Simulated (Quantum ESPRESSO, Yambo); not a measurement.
# Quasiparticle gap of WO3 (Pm-3m) in Yambo, part 2 of 3

How does a plane-wave GW calculation on WO3 (Pm-3m) run from the first input to the gap?

Quantum ESPRESSO 7.5 and Yambo 5.3.0; PBEsol and many-body steps on it, plane waves. Known limits of the many-body steps: not at the basis limit; coarse k mesh.

So far. Step 2 (Ground state): The gap is indirect, with the least direct gap 0.99 eV higher. Step 3 (Bands along the symmetry lines): The gap is 0.403 eV, as in the run before at this level.

### Step 4. Empty states on the mesh, 4×4×4 mesh, 166 bands

Level of this step: DFT, PBEsol with spin-orbit coupling, plane waves, norm-conserving pseudopotentials (Quantum ESPRESSO).

The sums over transitions need many empty states on a uniform mesh; this step solves for them.

pw.in reads:

```
&control
  calculation = 'nscf'
  prefix = 'x'
  outdir = 'o'
  pseudo_dir = 'pseudo'
/
&system
  ibrav = 0
  nat = 4
  ntyp = 2
  ecutwfc = 72.0
  nbnd = 166
  force_symmorphic = .true.
  noncolin = .true.
  lspinorb = .true.
/
&electrons
  conv_thr = 1e-9
  electron_maxstep = 80
  diago_full_acc = .true.
  diago_thr_init = 5e-6
/
ATOMIC_SPECIES
  W 183.84 W.upf
  O 15.999 O.upf
CELL_PARAMETERS angstrom
  3.8062047500 0.0000000000 0.0000000000
  0.0000000000 3.8062047500 0.0000000000
  0.0000000000 0.0000000000 3.8062047500
ATOMIC_POSITIONS crystal
  W 0.0000000000 0.0000000000 0.0000000000
  O 0.0000000000 0.0000000000 0.5000000000
  O 0.0000000000 0.5000000000 0.0000000000
  O 0.5000000000 0.0000000000 0.0000000000
K_POINTS automatic
  4 4 4 0 0 0
```

Started as:

```console
$ OMP_NUM_THREADS=1 mpirun -n 4 pw.x -nk 4 -in pw.in > pw.out
```

Log:

```text
[banner, memory and clock lines left out]
Program PWSCF v.7.5 starts

     Atomic positions and unit cell read from directory:
     o/x.save/

     Message from routine setup:
     using ibrav=0 with symmetry is DISCOURAGED, use correct ibrav instead

     G-vector sticks info

     bravais-lattice index     =            0
     lattice parameter (alat)  =       7.1927  a.u.
     unit-cell volume          =     372.1115 (a.u.)^3
     number of atoms/cell      =            4
     number of atomic types    =            2
     number of electrons       =        32.00
     number of Kohn-Sham states=          166
     kinetic-energy cutoff     =      72.0000  Ry
     charge density cutoff     =     288.0000  Ry
     Exchange-correlation= PBESOL
                           (   1   4  10   8   0   0   0)
     Non magnetic calculation with spin-orbit

     celldm(1)=   7.192685  celldm(2)=   0.000000  celldm(3)=   0.000000
     celldm(4)=   0.000000  celldm(5)=   0.000000  celldm(6)=   0.000000

     crystal axes: (cart. coord. in units of alat)
               a(1) = (   1.000000   0.000000   0.000000 )
               a(2) = (   0.000000   1.000000   0.000000 )
               a(3) = (   0.000000   0.000000   1.000000 )

     reciprocal axes: (cart. coord. in units 2 pi/alat)
               b(1) = (  1.000000  0.000000  0.000000 )
               b(2) = (  0.000000  1.000000  0.000000 )
               b(3) = (  0.000000  0.000000  1.000000 )
     Pseudo is Norm-conserving + core correction, Zval = 14.0
     Generated using ONCVPSP code by D. R. Hamann
     Using radial grid of 1396 points, 14 beta functions with:
     Pseudo is Norm-conserving + core correction, Zval =  6.0
     Generated using ONCVPSP code by D. R. Hamann
     Using radial grid of  936 points,  8 beta functions with:
     W                14.00   183.84000     W ( 1.00)
     O                 6.00    15.99900     O ( 1.00)

     48 Sym. Ops., with inversion, found

   Cartesian axes

     site n.     atom                  positions (alat units)
         1        W      tau(   1) = (   0.0000000   0.0000000   0.0000000  )
         2        O      tau(   2) = (   0.0000000   0.0000000   0.5000000  )
         3        O      tau(   3) = (   0.0000000   0.5000000   0.0000000  )
         4        O      tau(   4) = (   0.5000000   0.0000000   0.0000000  )

     number of k points=    10
                       cart. coord. in units 2pi/alat
        k(    1) = (   0.0000000   0.0000000   0.0000000), wk =   0.0156250
        k(    2) = (   0.0000000   0.0000000   0.2500000), wk =   0.0937500
        k(    3) = (   0.0000000   0.0000000  -0.5000000), wk =   0.0468750
[...]
k(    9) = (   0.2500000  -0.5000000  -0.5000000), wk =   0.0937500
        k(   10) = (  -0.5000000  -0.5000000  -0.5000000), wk =   0.0156250

     Dense  grid:    30839 G-vectors     FFT dimensions: (  40,  40,  40)

     The potential is recalculated from file :
     o/x.save/charge-density

     Starting wfcs are   44 randomized atomic wfcs +  122 random wfcs

     Band Structure Calculation

     End of band structure calculation

          k = 0.0000 0.0000 0.0000 (  3887 PWs)   bands (ev):

   -68.6189 -68.6189 -40.0509 -40.0509 -30.2812 -30.2812 -30.2812 -30.2812
   -12.3825 -12.3825 -11.5734 -11.5734 -11.5734 -11.5734   2.1410   2.1410
     3.1028   3.1028   3.1028   3.1028   4.7491   4.7491   4.7491   4.7491
[...]
[... 9 further rows ...]
[...]
62.3439  62.3439  63.1813  63.1814  63.1814  63.1814

          k = 0.0000 0.0000 0.2500 (  3851 PWs)   bands (ev):

[...]
[... 9 further rows ...]
[...]
64.3939  64.3939  65.1683  65.1684  65.5941  65.5941

          k = 0.0000 0.0000-0.5000 (  3868 PWs)   bands (ev):

[...]
31.9594  31.9594  33.3835  33.3835  33.4775  33.4775  38.9499  38.9499
     [... 9 further rows ...]
    64.0307  64.0307  64.5386  64.5386  64.5388  64.5388  65.1703  65.1703
    65.3637  65.3638  65.4298  65.4298  66.3518  66.3518

          k = 0.0000 0.2500 0.2500 (  3824 PWs)   bands (ev):

     [... further k-points ...]

     highest occupied, lowest unoccupied level (ev):     5.9371    6.3403

     XML data file, pseudopotentials, collected wavefunctions
```

Run time: 49 s. Hardware: 4 MPI ranks of Arm Neoverse V1, shared host; peak memory 0.67 GiB.

This step gave:

```yaml
gap: 0.4032 eV
k_of_the_valence_top: -0.5, -0.5, -0.5
k_of_the_conduction_bottom: 0, 0, 0
least_direct_gap: 1.395 eV
k_points_computed: 10
lowest_point_of_the_top_converged_band_above_the_valence_top: 57.2443 eV
```

On this mesh the gap is 0.403 eV.

### Step 5. Conversion and set-up

This step: Yambo 5.3.0; conversion and set-up on PBEsol with spin-orbit coupling, plane waves, norm-conserving pseudopotentials.

The states are converted to the many-body program's format and the q mesh is built.

Started as:

```console
$ (cd o/x.save; p2y > p2y.log; mv SAVE ../..); yambo > setup.log
```

Log:

```text
 Yambo, version 5.3.0

 [02] CORE Variables Setup
 =========================

  [02.01] Unit cells
  ==================

  Cell kind             :  CUB
  Atoms in the cell     :  W  O
  number of W  atoms    :  1
  number of O  atoms    :  3

  List of atomic masses
  Mass of W     :  183.8400
  Mass of O     :  15.99900

  List of atomic coordinates    : [cc]
  W1       :  0.000000  0.000000  0.000000  order 1
  O1       :  0.000000  0.000000  3.596342  order 2
  O2       :  0.000000  3.596342  0.000000  order 3
  O3       :  3.596342  0.000000  0.000000  order 4

  Alat factors          :  7.192685  7.192685  7.192685 [a.u.]
  Direct lattice volume :  372.1115 [a.u.]
  Direct lattice vectors:  A[ 1 ]  A[ 2 ]  A[ 3 ]
   A[ 1 ]:  1.000000  0.000000  0.000000  [iru]
   7.192685  0.000000  0.000000  [cc]
   A[ 2 ]:  0.000000  1.000000  0.000000  [iru]
   0.000000  7.192685  0.000000  [cc]
   A[ 3 ]:  0.000000  0.000000  1.000000  [iru]
   0.000000  0.000000  7.192685  [cc]

  Recip. lattice volume :  0.666602 [a.u.]
  Recip. lattice vectors:  B[ 1 ]  B[ 2 ]  B[ 3 ]
   B[ 1 ]:  1.000000  0.000000  0.000000  [iku]
   0.873552  0.000000  0.000000  [cc]
   B[ 2 ]:  0.000000  1.000000  0.000000  [iku]
   0.000000  0.873552  0.000000  [cc]
   B[ 3 ]:  0.000000  0.000000  1.000000  [iku]
   0.000000  0.000000  0.873552  [cc]

  [02.02] Symmetries
  ==================

  Inversion symmetry    : yes
  Spatial inversion     : yes
  Inversion index       :  25
  K-space Time-reversal : no
  Magnetic symmetries   : no
  Group table correct   : yes
  Symmetries units      :  [cc]

   [S  1]:  1.000000  0.000000  0.000000  0.000000  1.000000  0.000000  0.000000  0.000000  1.000000
   [S  2]: -1.000000  0.000000  0.000000  0.000000 -1.000000  0.000000  0.000000  0.000000  1.000000
   [S  3]: -1.000000  0.000000  0.000000  0.000000  1.000000  0.000000  0.000000  0.000000 -1.000000
[...]
[... 36 further rows ...]
   [S 47]:  0.000000  1.000000  0.000000  0.000000  0.000000 -1.000000  1.000000  0.000000  0.000000
   [S 48]:  0.000000 -1.000000  0.000000  0.000000  0.000000  1.000000  1.000000  0.000000  0.000000

  [02.03] Reciprocal space
  ========================

  nG shells         :   317
  nG charge         :  30839
  nG WFs            :   4929
  nC WFs            :   3887
  G-vecs. in first 31 shells:  [ Number ]
     1    7   19   27   33   57   81   93  123
    147   171   179   203   251   257   305   341   365
    389   437   461   485   515   587   619   691   739
    751   799   847   895
  ...
  Shell energy in first 31 shells:  [ mHa ]
    0.00000      381.547      763.093      1144.64      1526.19      1907.73      2289.28      3052.37      3433.92
    3815.47      4197.01      4578.56      4960.11      5341.65      6104.75      6486.29      6867.84      7249.39
[...]
BZ  K-points                                      :   64

  K/Q-points units:
  rlu = crystal or reduced units; cc = cartesian coordinates; iku = interal k-units

  K [ 1]         [rlu]:  0.000000  0.000000  0.000000
         WF components:   3887
  K [ 2]         [rlu]:  0.000000  0.000000  0.250000
         WF components:   3851
  K [ 3]         [rlu]:  0.000000  0.000000 -0.500000
         WF components:   3868
[...]
K [ 8]         [rlu]:  0.250000  0.250000 -0.500000
[...]
K [ 9]         [rlu]:  0.250000 -0.500000 -0.500000
         WF components:   3832
  K [10]         [rlu]: -0.500000 -0.500000 -0.500000
         WF components:   3840

  [02.05] Energies & Occupations
  ==============================

  [X] === General ===
  [X] Electronic Temperature                        :  0.000000  0.000000 [eV K]
  [X] Bosonic    Temperature                        :  0.000000  0.000000 [eV K]
  [X] Finite Temperature mode                       : no
  [X] El. density                                   :  0.58033E+24 [cm-3]
  [X] Fermi Level                                   :  5.937106 [eV]

  [X] === Gaps and Widths ===
  [X] Conduction Band Min                           :  0.403187 [eV]
  [X] Valence Band Max                              :  0.000000 [eV]
  [X] Filled Bands                                  :   32
  [X] Empty Bands                                   :   33  166
  [X] Direct Gap                                    :  1.395195 [eV]
  [X] Direct Gap localized at k                     :  1
  [X] Indirect Gap                                  :  0.403187 [eV]
  [X] Indirect Gap between kpts                     :  10   1
  [X] Last valence band width                       :  1.040518 [eV]
  [X] 1st conduction band width                     :  4.938744 [eV]

  E @ K [ 1]:  [eV]
  -74.55599 -74.55599 -45.98798 -45.98798 -36.21835 -36.21835 -36.21835 -36.21835
  -18.31958 -18.31958 -17.51047 -17.51047 -17.51047 -17.51047  -3.79614  -3.79614
  -2.834352 -2.834352 -2.834352 -2.834352 -1.187988 -1.187988 -1.187988 -1.187988
[...]
occ @ K [ 1]
[...]
E @ K [ 2]:  [eV]
[...]
occ @ K [ 2]
[...]
E @ K [ 3]:  [eV]
[...]
occ @ K [ 3]
[...]
E @ K [ 8]:  [eV]
[...]
occ @ K [ 8]
[...]
E @ K [ 9]:  [eV]
[...]
occ @ K [ 9]
[...]
E @ K [10]:  [eV]
[...]
occ @ K [10]
[...]
0.000000  0.000000  0.000000  0.000000  0.000000  0.000000  0.000000  0.000000
   0.000000  0.000000  0.000000  0.000000  0.000000  0.000000  0.000000  0.000000

 [03] Transferred momenta grid and indexing
 ==========================================

 IBZ Q-points                                      :  10
 BZ  Q-points                                      :   64

 K/Q-points units:
 rlu = crystal or reduced units; cc = cartesian coordinates; iku = interal k-units

 Q [ 1]         [rlu]:  0.000000  0.000000  0.000000
 Q [ 2]         [rlu]:  0.000000  0.000000  0.250000
 Q [ 3]         [rlu]:  0.000000  0.000000 -0.500000
[...]
Q [ 8]         [rlu]:  0.250000  0.250000 -0.500000
 Q [ 9]         [rlu]:  0.250000 -0.500000 -0.500000
 Q [10]         [rlu]: -0.500000 -0.500000 -0.500000

  [03.01] X indexes
  =================

   [03.01.01] Sigma indexes
   ========================

 [06] Game Over & Game summary
```

Hardware: 1 MPI rank.

(Part 2 of 3 ends here.)

[Paths, hosts, dates, memory and timing lines, banners, echoed tables and standing remarks are left out of the program output.]

[Logs are printed without paths, hosts, clocks, repeated set-up lines and the standing remarks that a program may print on its own settings, such as how far it seeks lower states.]

[Runs of the session that timed out or met a known fault of the program may be left out.]

[Hosts, paths, dates, database ids (printed as entryN), source tags and the programs' standing remarks are cut or masked in the printed files.]
